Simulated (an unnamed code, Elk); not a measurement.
# HfS2 (model structure) sheet: optical absorption, part 2 of 2

Wanted: the polarisability per area and the absorbance of a HfS2 (model structure) sheet. The structure is a model built here, which may or may not match a known phase. The cell is first relaxed with the unnamed code.

Elk 11.2.3 (patched build); DFT, PBE, all-electron APW+lo, Dirac cores, scalar-relativistic bands, independent-particle optical response without local fields.

So far: The structure; Relaxation.

## (3) Ground state

First the ground state: is it a metal or has it a gap?

This step: DFT, PBE, all-electron APW+lo, Dirac cores, scalar-relativistic bands, ground state (Elk 11.2.3 (patched build)).

The cell differs from the one that the last finished run ended in (c 29.615 → 18.805 Å).

Contents of elk.in:

```
tasks
  0
  120

xctype
  20

nempty
  30

lorbcnd
  .true.

rgkmax
  7.0

swidth
  0.0018375

maxscl
  100

epsengy
  1e-05

sppath
  './'

avec
  6.904740849594 -0.000152105698 0.000000000000
  3.452502152196 5.979604929448 0.000000000000
  0.000000000000 0.000000000000 35.536415065778

atoms
  2
  'Hf.in'
  1
  0.999665981400 0.999665981400 0.500000000000   0.000 0.000 0.000
  'S.in'
  2
  0.332999314733 0.332999314733 0.576812532700   0.000 0.000 0.000
  0.666332648067 0.666332648067 0.423187467300   0.000 0.000 0.000

ngridk
  18 18 1
```

Started as:

```console
$ OMP_NUM_THREADS=4 elk
```

Numbers of over 12 decimals in the logs are rounded to 6 here.

What it wrote:

```text
┌─────────────────────────┐
│ Elk code version 11.2.3 │
└─────────────────────────┘

All units are atomic (Hartree, Bohr, etc.)

┌─────────────────────────────────────────────────┐
│ Ground-state run starting from atomic densities │
└─────────────────────────────────────────────────┘

Lattice vectors :
   6.904740850     -0.1521056980E-03   0.000000000
   3.452502152       5.979604929       0.000000000
   0.000000000       0.000000000       35.53641507

Reciprocal lattice vectors :
  0.9099697625     -0.5253980155       0.000000000
  0.2314727938E-04   1.050755939      -0.000000000
  -0.000000000       0.000000000      0.1768097681

Unit cell volume      :    1467.232749
Brillouin zone volume :   0.1690598943

Muffin-tin inner radius fraction :   0.1000000000E-01

Nuclei treated as point charges

Species : 1 (Hf)
 parameters loaded from : Hf.in
 name : hafnium
 nuclear charge    :   -72.00000000
 electronic charge :    72.00000000
 atomic mass :    325367.3659
 muffin-tin radius :    2.677603423
 number of radial points in muffin-tin :   1393
 inner part over the whole radius :   0.9952534851E-02
 number on inner part of muffin-tin    :    998
 approximate nuclear radius :   0.1000320365E-03
 number of mesh points to nuclear radius :    519
 atomic positions (lattice), magnetic fields (Cartesian) :
  1 :   0.00000000  0.00000000  0.00000000    0.00000000  0.00000000  0.00000000

Species : 2 (S)
 parameters loaded from : S.in
 name : sulphur
 nuclear charge    :   -16.00000000
 electronic charge :    16.00000000
 atomic mass :    58450.91931
 muffin-tin radius :    2.103831261
 number of radial points in muffin-tin :    793
 inner part over the whole radius :   0.9833652991E-02
 number on inner part of muffin-tin    :    553
 approximate nuclear radius :   0.6195814986E-04
 number of mesh points to nuclear radius :    251
 atomic positions (lattice), magnetic fields (Cartesian) :
  1 :   0.33333333  0.33333333  0.07681253    0.00000000  0.00000000  0.00000000
  2 :  -0.33333333 -0.33333333 -0.07681253    0.00000000  0.00000000  0.00000000

Total number of atoms per unit cell :    3
Total muffin-tin volume :    158.4233918
 ratio of muffin-tin to unit cell volume :   0.1079742746

Spin treatment :
 spin-unpolarised

Number of Bravais lattice symmetries :   24
Number of crystal symmetries         :   12
Crystal has inversion symmetry
Real symmetric eigensolver will be used

k-point grid :     18    18     1
k-point offset :    0.000000000       0.000000000       0.000000000
k-point set is reduced with full crystal symmetry group
Total number of k-points :       37

Muffin-tin radius times maximum |G+k| :    7.000000000
 using average radius
Maximum |G+k| for APW functions       :    3.049991122
Maximum (1/2)|G+k|²                   :    4.651222922
Maximum |G| for potential and density :    12.00000000
Constant for pseudocharge density :    8
 order of it for each species :   15  15
 order of it for pair densities of each species (exact exchange by exxq0 0: 15) :   13   7
Radial integration step length :    1

G-vector grid sizes :     27    27   140
Number of G-vectors :    42837

Maximum angular momentum used for
 APW functions            :    8
 outer part of muffin-tin :    6
 inner part of muffin-tin :    2

Total nuclear charge    :   -104.0000000
Total core charge       :    66.00000000
Total valence charge    :    38.00000000
Total excess charge     :    0.000000000
Total electronic charge :    104.0000000

Effective Wigner radius, rₛ :    1.498967975

Number of empty states         :     90
Total number of valence states :    110
Total number of core states    :     66

Conduction state local-orbitals added automatically
Third-order local-orbitals added for an l without core states : F
Total number of local-orbitals :    184

Exchange-correlation functional :     20     0     0
 Perdew-Burke-Ernzerhof, Phys. Rev. Lett. 77, 3865 (1996)
 gradient requirement :    1
 generalised gradient approximation (GGA)

Smearing type :    3
 Fermi-Dirac
Smearing width :   0.1837500000E-02
Effective electronic temperature (K) :    580.2366081

Mixing type :    3
 Broyden mixing, J. Phys. A: Math. Gen. 17, L317 (1984)

Kohn-Sham potential initialised from atomic data

┌──────────────────────────────┐
│ Self-consistent loop started │
└──────────────────────────────┘

┌─────────────────┐
│ Loop number : 1 │
└─────────────────┘

Energies :
 Fermi                       :    -0.169012
 sum of occupied eigenvalues :     -9721.7692705473
 electron kinetic            :      17688.569668679
 core electron kinetic       :      17125.684329163
 Coulomb                     :     -33224.094656154
 Coulomb potential           :     -26948.697313729
 nuclear-nuclear             :      2021.8013348531
 electron-nuclear            :     -43548.766913807
 Hartree                     :      8302.8709227992
 Madelung                    :     -19749.745999290
 xc potential                :     -461.64162549725
 exchange                    :     -355.57769487341
 correlation                 :     -5.576024
 electron entropic           :    -0.39213890243183E-11
 total energy                :     -15896.678706171

Density of states at Fermi energy :   0.5447909898E-07
 (states/Hartree/unit cell)

Estimated indirect band gap :   0.8983633763E-01
 from k-point 1 to k-point 10
Estimated direct band gap   :   0.1200080219
 at k-point 6

Charges :
 core                        :    66.00000000
 valence                     :    38.00000000
 interstitial                :    5.282240826
 muffin-tins (core leakage)
  species : 1 (Hf)
   atom 1                    :    69.65716381     (  0.5778041512E-06)
  species : 2 (S)
   atom 1                    :    14.53029768     (  0.1321105243E-03)
   atom 2                    :    14.53029768     (  0.1321105243E-03)
 total in muffin-tins        :    98.71775917
 total calculated charge     :    103.9969155
 total charge                :    104.0000000
 error                       :   0.3084537451E-02

┌─────────────────┐
│ Loop number : 2 │
└─────────────────┘

Energies :
 Fermi                       :    -0.167954
 sum of occupied eigenvalues :     -9721.8543966109
 electron kinetic            :      17688.387192033
 core electron kinetic       :      17125.465865691
 Coulomb                     :     -33224.219058782
 Coulomb potential           :     -26948.376523859
 nuclear-nuclear             :      2021.8013348531
 electron-nuclear            :     -43549.336268323
 Hartree                     :      8303.3158746877
 Madelung                    :     -19750.030796853
 xc potential                :     -461.86506478553
 exchange                    :     -355.58175740010
 correlation                 :     -5.576256
 electron entropic           :    -0.39201611520571E-11
 total energy                :     -15896.989880542

Density of states at Fermi energy :   0.5448381615E-07
 (states/Hartree/unit cell)

Estimated indirect band gap :   0.8894848399E-01
 from k-point 1 to k-point 10
Estimated direct band gap   :   0.1190946685
 at k-point 6

Charges :
 core                        :    66.00000000
 valence                     :    38.00000000
 interstitial                :    5.284741897
 muffin-tins (core leakage)
  species : 1 (Hf)
   atom 1                    :    69.66591633     (  0.5762193922E-06)
  species : 2 (S)
   atom 1                    :    14.52467089     (  0.1322119628E-03)
   atom 2                    :    14.52467089     (  0.1322119628E-03)
 total in muffin-tins        :    98.71525810
 total calculated charge     :    103.9969205
 total charge                :    104.0000000
 error                       :   0.3079517140E-02

RMS change in Kohn-Sham potential (target) :   0.3778029586     (  0.1000000000E-05)
Absolute change in total energy (target)   :   0.3111743706     (  0.1000000000E-04)

[... 14 loops left out ...]

┌──────────────────┐
│ Loop number : 17 │
└──────────────────┘

Energies :
 Fermi                       :    -0.88177715052477E-01
 sum of occupied eigenvalues :     -9719.1090018955
 electron kinetic            :      17691.021174437
 core electron kinetic       :      17124.893551942
 Coulomb                     :     -33226.194244259
 Coulomb potential           :     -26938.382057248
 nuclear-nuclear             :      2021.8013348531
 electron-nuclear            :     -43563.281814710
 Hartree                     :      8315.2862355986
 Madelung                    :     -19757.003215635
 xc potential                :     -471.74811908462
 exchange                    :     -355.63987134170
 correlation                 :     -5.583433
 electron entropic           :    -0.35782758932153E-08
 total energy                :     -15896.396373751

Density of states at Fermi energy :   0.7093974187E-04
 (states/Hartree/unit cell)

Estimated indirect band gap :   0.4834093973E-01
 from k-point 1 to k-point 10
Estimated direct band gap   :   0.7650245088E-01
 at k-point 1

Charges :
 core                        :    66.00000000
 valence                     :    38.00000000
 interstitial                :    5.357693471
 muffin-tins (core leakage)
  species : 1 (Hf)
   atom 1                    :    70.05883751     (  0.5295632732E-06)
  species : 2 (S)
   atom 1                    :    14.29173451     (  0.1342162584E-03)
   atom 2                    :    14.29173451     (  0.1342162584E-03)
 total in muffin-tins        :    98.64230653
 total calculated charge     :    103.9972024
 total charge                :    104.0000000
 error                       :   0.2797573982E-02

RMS change in Kohn-Sham potential (target) :   0.5834645907E-07 (  0.1000000000E-05)
Absolute change in total energy (target)   :   0.3601608114E-05 (  0.1000000000E-04)

Convergence targets achieved

┌──────────────────┐
│ Loop number : 18 │
└──────────────────┘

Energies :
 Fermi                       :    -0.88177733048963E-01
 sum of occupied eigenvalues :     -9719.1090053064
 electron kinetic            :      17691.021171753
 core electron kinetic       :      17124.893549975
 Coulomb                     :     -33226.194244681
 Coulomb potential           :     -26938.382053198
 nuclear-nuclear             :      2021.8013348531
 electron-nuclear            :     -43563.281819621
 Hartree                     :      8315.2862400869
 Madelung                    :     -19757.003218082
 xc potential                :     -471.74812386153
 exchange                    :     -355.63987135792
 correlation                 :     -5.583433
 electron entropic           :    -0.35782811495425E-08
 total energy                :     -15896.396376875

Density of states at Fermi energy :   0.7093985361E-04
 (states/Hartree/unit cell)

Estimated indirect band gap :   0.4834093394E-01
 from k-point 1 to k-point 10
Estimated direct band gap   :   0.7650243852E-01
 at k-point 1

Charges :
 core                        :    66.00000000
 valence                     :    38.00000000
 interstitial                :    5.357693422
 muffin-tins (core leakage)
  species : 1 (Hf)
   atom 1                    :    70.05883761     (  0.5295638630E-06)
  species : 2 (S)
   atom 1                    :    14.29173448     (  0.1342162556E-03)
   atom 2                    :    14.29173448     (  0.1342162556E-03)
 total in muffin-tins        :    98.64230658
 total calculated charge     :    103.9972024
 total charge                :    104.0000000
 error                       :   0.2797574263E-02

┌──────────────────────────────┐
│ Self-consistent loop stopped │
└──────────────────────────────┘

Warning : core states of species 2 leak from the muffin-tin :   0.1342162556E-03

Wrote STATE.OUT
```

Hardware: 4 threads of Arm Neoverse V2, shared host.

This step gave:

- total energy: -15896 Ha
- Fermi energy: -2.399 eV
- DOS at the Fermi level: 2.61e-6 states/eV/cell
- gap on the k-mesh: 1.315 eV
- direct gap on the mesh: 2.082 eV

There is a gap, 1.32 eV on this mesh (points off the mesh can give less), so no carriers' term is needed.

## (4) Independent particles

With the density converged, the vertical transitions are summed over the zone.

This step: DFT, PBE, all-electron APW+lo, Dirac cores, scalar-relativistic bands, independent-particle optical response without local fields (Elk 11.2.3 (patched build)).

elk.in, as its differences from that of step 3:

```diff
@@ -1,4 +1,7 @@
 tasks
-  0
-  120
+  121
+
+optcomp
+  1 1
+  3 3
 
@@ -17,9 +20,7 @@
 swidth
-  0.0018375
+  0.0036749
 
-maxscl
-  100
-
-epsengy
-  1e-05
+wplot
+  400 100 0
+  0.0 0.55124
```

Started as:

```console
$ OMP_NUM_THREADS=4 elk
```

What it wrote:

```text
┌─────────────────────────────────┐
│ Elk code version 11.2.3 started │
└─────────────────────────────────┘

Info(readinput): the functional depends on the density's gradient
 muffin-tin radial points multiplied by    2.00000
 (not where nrmtscf is given)

┌────────────────────┐
│ Current task : 121 │
└────────────────────┘
Info(checkmt): changed muffin-tin radius of species 1 (Hf) from   2.8000 to   2.6776
Info(checkmt): changed muffin-tin radius of species 2 (S) from   2.2000 to   2.1038

Info(findsymcrys): atomic basis shift (lattice) :
  0.3340186000E-03  0.3340186000E-03  0.5000000000
See GEOMETRY.OUT for new atomic positions

Info(dielectric):
 dielectric tensor written to EPSILON_ij.OUT
 optical conductivity written to SIGMA_ij.OUT
 for components
  i = 1, j = 1
  i = 3, j = 3

┌──────────────────┐
│ Elk code stopped │
└──────────────────┘
```

This step gave:

```
static polarisability along x : 4.494 Å
strongest absorbance peak     : 6.126 eV
peak absorbance               : 16.47 %
```

The absorbance of the free sheet, E ∥ x has structure finer than the step of the table below, so its rows give means over 0.5 eV, whole bins alone (the curve runs from 0 to 15.0 eV). Peaks (eV: height): 2.77: 15.5, 3.41: 7.16, 5.36: 14.7, 6.11: 16.4, 9.79: 11.4, 13.20: 8.26.

Values under the direct gap are tails of Lorentzian lines. Absorbance of the free sheet, E ∥ x against photon energy; means over each step:

```csv
photon energy (eV),"absorbance of the free sheet, E ∥ x (%)"
0.5,0.0155
1.0,0.0749
1.5,0.291
2.0,2.50
2.5,12.9
3.0,8.62
3.5,5.09
4.0,3.78
4.5,5.46
5.0,7.32
5.5,14.1
6.0,14.4
6.5,14.5
7.0,13.7
7.5,10.8
8.0,9.94
8.5,9.56
9.0,10.1
9.5,9.40
10.0,10.2
10.5,7.78
11.0,6.42
11.5,6.14
12.0,6.78
12.5,6.99
13.0,7.25
13.5,7.17
14.0,6.48
14.5,5.54
```

The Im polarisability per area, E ∥ x has structure finer than the step of the table below, so its rows give means over 0.5 eV, whole bins alone (the curve runs from 0 to 15.0 eV). Peaks (eV: height): 2.55: 10.9, 5.36: 5.11, 6.11: 5.10.

Values under the direct gap are tails of Lorentzian lines. Im polarisability per area, E ∥ x against photon energy; means over each step:

```csv
photon energy (eV),"Im polarisability per area, E ∥ x (Å)"
0.5,0.0444
1.0,0.114
1.5,0.297
2.0,1.96
2.5,9.33
3.0,5.19
3.5,2.45
4.0,1.54
4.5,2.02
5.0,2.49
5.5,4.74
6.0,4.45
6.5,4.15
7.0,3.57
7.5,2.56
8.0,2.18
8.5,1.96
9.0,1.98
9.5,1.72
10.0,1.80
10.5,1.27
11.0,0.984
11.5,0.894
12.0,0.954
12.5,0.948
13.0,0.947
13.5,0.902
14.0,0.780
14.5,0.637
```

Re polarisability per area, E ∥ x against photon energy:

```csv
photon energy (eV),"Re polarisability per area, E ∥ x (Å)"
0.0,4.49
0.5,4.60
1.0,4.96
1.5,5.83
2.0,8.51
2.5,6.22
3.0,-2.22
3.5,-0.657
4.0,1.63
4.5,2.52
5.0,3.49
5.5,1.65
6.0,1.56
6.5,-0.551
7.0,-0.849
7.5,-1.39
8.0,-1.04
8.5,-0.673
9.0,-1.04
9.5,-0.860
10.0,-1.26
10.5,-1.35
11.0,-1.06
11.5,-0.809
12.0,-0.723
12.5,-0.843
13.0,-0.641
13.5,-0.848
14.0,-0.833
14.5,-0.882
```

## (5) Outcome

```yaml
static_polarisability_along_x: 4.49 Å
strongest_absorbance_peak: 6.13 eV
peak_absorbance: 16.5 %
```

What this shows: At this level (PBE, independent particles) the HfS2 sheet has a static in-plane polarisability of 4.49 Å and absorbs 6.6 % of green light at normal incidence. In the base run the highest peak of the absorbance is 16.5 % of normally incident light, at 6.13 eV (E ∥ x, up to 15 eV). On the mesh the gap is 1.32 eV and the least direct gap 2.08 eV, so on this mesh the band edges lie at different points. Excitons and phonon-assisted transitions are missing, and so are local fields; PBE gaps are as a rule too small, which pulls the onset down and the polarisability up. Spin-orbit coupling is left out although heavy atoms are present. The sum runs over mesh points, so small or evenly spaced maxima can still be ripples of the mesh. In the base run the cell is 18.8 Å high, and the in-plane polarisability is (ε − 1) times that height over 4π; a run in another cell uses its own height. Besides steps told in other documents, this task had 3 steps that ran out of time; those not told in a step above aren't shown.

[Machine, clock and banner lines and Python warnings are left out of the logs.]

[Logs are printed without paths, hosts, clocks, repeated set-up lines and the standing remarks that a program may print on its own settings, such as how far it seeks lower states.]

[Hosts, paths, dates, database ids (printed as entryN), source tags and the programs' standing remarks are cut or masked in the printed files.]
